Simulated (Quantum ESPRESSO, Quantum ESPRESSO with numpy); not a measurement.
```json
{"subject": "CuCl: polar coupling, polarons and model mobilities", "lattice_ang": [[1.8392, 1.0619, 3.0035], [-1.8392, 1.0619, 3.0035], [0.0, -2.1238, 3.0035]], "atoms": [["Cu", 0.9915, 0.9915, 0.9915], ["Cl", 0.2415, 0.2415, 0.2415]], "method": "DFT LDA, scalar-relativistic, plane waves, GBRV ultrasoft pseudopotentials", "program": "Quantum ESPRESSO 7.5 and Quantum ESPRESSO with numpy post-processing", "settings_of_one_run": "cutoff 45 Ry, 12×12×12 k-mesh, fixed occupations, acoustic sum rule “simple”, q direction (1, 0, 0)", "notes": "The continuum model cannot tell whether a carrier traps itself on a few atoms, as holes do in many halides and oxides. Two models stand side by side: the polaron model dresses the carrier and counts polar modes alone, while the relaxation-time model keeps the bare mass and adds acoustic and impurity scattering, so their mobilities need not agree. Hellwarth’s formula also reads low where kT is well under the phonon energy, by about 3kT/2ħω. These are closed-form models on parabolic, isotropic bands, good for trends. They leave out intervalley, optical deformation and piezoelectric scattering, so where polar coupling is weak the mobilities can be several times too high, for holes up to ten times. Semilocal functionals usually give gaps that are too small, and light masses that are too light along with them. Without spin–orbit coupling the valence top is threefold; the coupling would split off one band and change the heavy-hole masses.", "results": {"electron_polaron": "α = 0.356, binding 9.74 meV, Hellwarth mobility (polar modes) 493 cm²/Vs at 300 K", "hole_polaron": "α = 1.05, binding 29 meV, Hellwarth mobility (polar modes) 22 cm²/Vs at 300 K", "electron_mobility_model_300_k_1e17_cm_minus3": "423 cm²/Vs", "hole_mobility_model_300_k_1e17_cm_minus3": "21.3 cm²/Vs", "electron_hydrogenic_level": "49.7 meV, effective-mass donor or acceptor, conductivity mass and static constant", "electron_bohr_radius": "19.6 Å", "froehlich_estimate_of_the_gap_shift": "-38.2 meV, zero-point, weak-coupling estimate"}}
```

Wall times in the study that this comes from, which may hold more runs than are used here (LDA, CuCl, 2 atoms, cutoff 45 Ry), on shared hosts:

| program | run | k-mesh | dense mesh | hardware | runs | wall time |
| --- | --- | --- | --- | --- | --- | --- |
| Quantum ESPRESSO's pw.x | SCF | 6×6×6 | – | 4 MPI ranks of Arm Neoverse V2 | 3 | 3.5 to 5.1 s each |
| Quantum ESPRESSO's pw.x | cell relaxation | 12×12×12 | – | 4 MPI ranks of Arm Neoverse V2 | 1 | 3.7 min |
| Quantum ESPRESSO's pw.x | SCF | 12×12×12 | – | 4 MPI ranks of Arm Neoverse V2 | 1 | 25 s |
| Quantum ESPRESSO's pw.x | states at fixed density | 22×22×22 | 22×22×22 | 4 MPI ranks of Arm Neoverse V2 | 1 | 73 s |
| Quantum ESPRESSO's pw.x | bands at fixed density | – | – | 4 MPI ranks of Arm Neoverse V2 | 8 | 1.1 to 8.2 s each |
| Quantum ESPRESSO's pw.x | relaxation of atoms | 6×6×6 | – | 4 MPI ranks of Arm Neoverse V2 | 4 | 16 to 53 s each |
| Quantum ESPRESSO's ph.x | phonons by linear response | 12×12×12 | – | 4 MPI ranks of Arm Neoverse V2 | 1 | 8.6 min |
| Quantum ESPRESSO's dynmat.x | zone-centre modes, IR and Raman | 12×12×12 | – | 1 thread of Arm Neoverse V2 | 2 | 0.44 s each |

Each time is that of one step. Some steps read the files of earlier runs, which need not all be listed here.

[Launcher and loader lines and one remark on files are left out of these logs.]

[Logs are printed without paths, hosts, clocks, repeated set-up lines and the standing remarks that a program may print on its own settings, such as how far it seeks lower states.]

[Hosts, paths, dates, database ids (printed as entryN), source tags and the programs' standing remarks are cut or masked in the printed files.]
